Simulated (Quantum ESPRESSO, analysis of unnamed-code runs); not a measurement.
## A hop of F in MgF2 (P4_2/mnm), charge 0 (Quantum ESPRESSO)

The cell holds 71 atoms: 24 Mg and 47 F. Its edges and angles: a = 9.195 Å, b = 9.195 Å, c = 9.131 Å, α = 90.0°, β = 90.0°, γ = 90.0°. It derives from MgF2 (space group P4_2/mnm). Nearest the centre at fractional (0.500, 0.500, 0.500): F47 at 1.25 Å, Mg67 at 1.54 Å, Mg61 at 1.54 Å, F70 at 2.49 Å, F64 at 2.49 Å, F15 at 2.49 Å, F9 at 2.49 Å, Mg42 at 3.25 Å.

| Quantity | Value |
| --- | --- |
| method | Quantum ESPRESSO plane-wave DFT, PBEsol, GBRV 1.5 PBEsol potentials; relaxation of all atoms of a defect supercell (and 1 further level or step) |
| program | Quantum ESPRESSO 7.5 |
| settings of one run | cutoff 489.805 eV, 289 bands, potential files Mg: mg_pbesol_v1.4.uspp.F.UPF, F: f_pbesol_v1.4.uspp.F.UPF, valence Mg: 10.0, F: 7.0 e, potential kinds Mg: us, F: us, k points zone centre |
| cost | 3 runs, 54 min in all on 4 MPI ranks of Arm Neoverse V1, shared host (the runs of this entry) |
| notes | The program’s warnings: the system is metallic, specify occupations. With an assumed prefactor of 1e13 per second it gives one hop a second along this one path at about 650 K; whether such hops link up through the crystal wasn’t checked. What this leaves open: sampling at the zone centre alone can move energies of charged and open-shell states by tenths of an eV or more in cells of this size; PBEsol makes the gap too small and tends to spread out bound carriers. The cutoff of 36 Ry is under the 40 Ry advised for these potentials. |
| barrier forward | 1.67 eV |
| barrier backward | 1.67 eV |
| end less start | 0.00 eV |
| hop length | 2.50 Å |
| band iterations, as the log counts them | 9 |

The top of the band lies 1.67 eV above the start and 1.67 eV above the end, which are alike in energy and neighbours. No record shows where the unpaired electron stands at the top, which bears on this barrier.

[Hosts, paths, dates, database ids (printed as entryN), source tags and the programs' standing remarks are cut or masked in the printed files.]
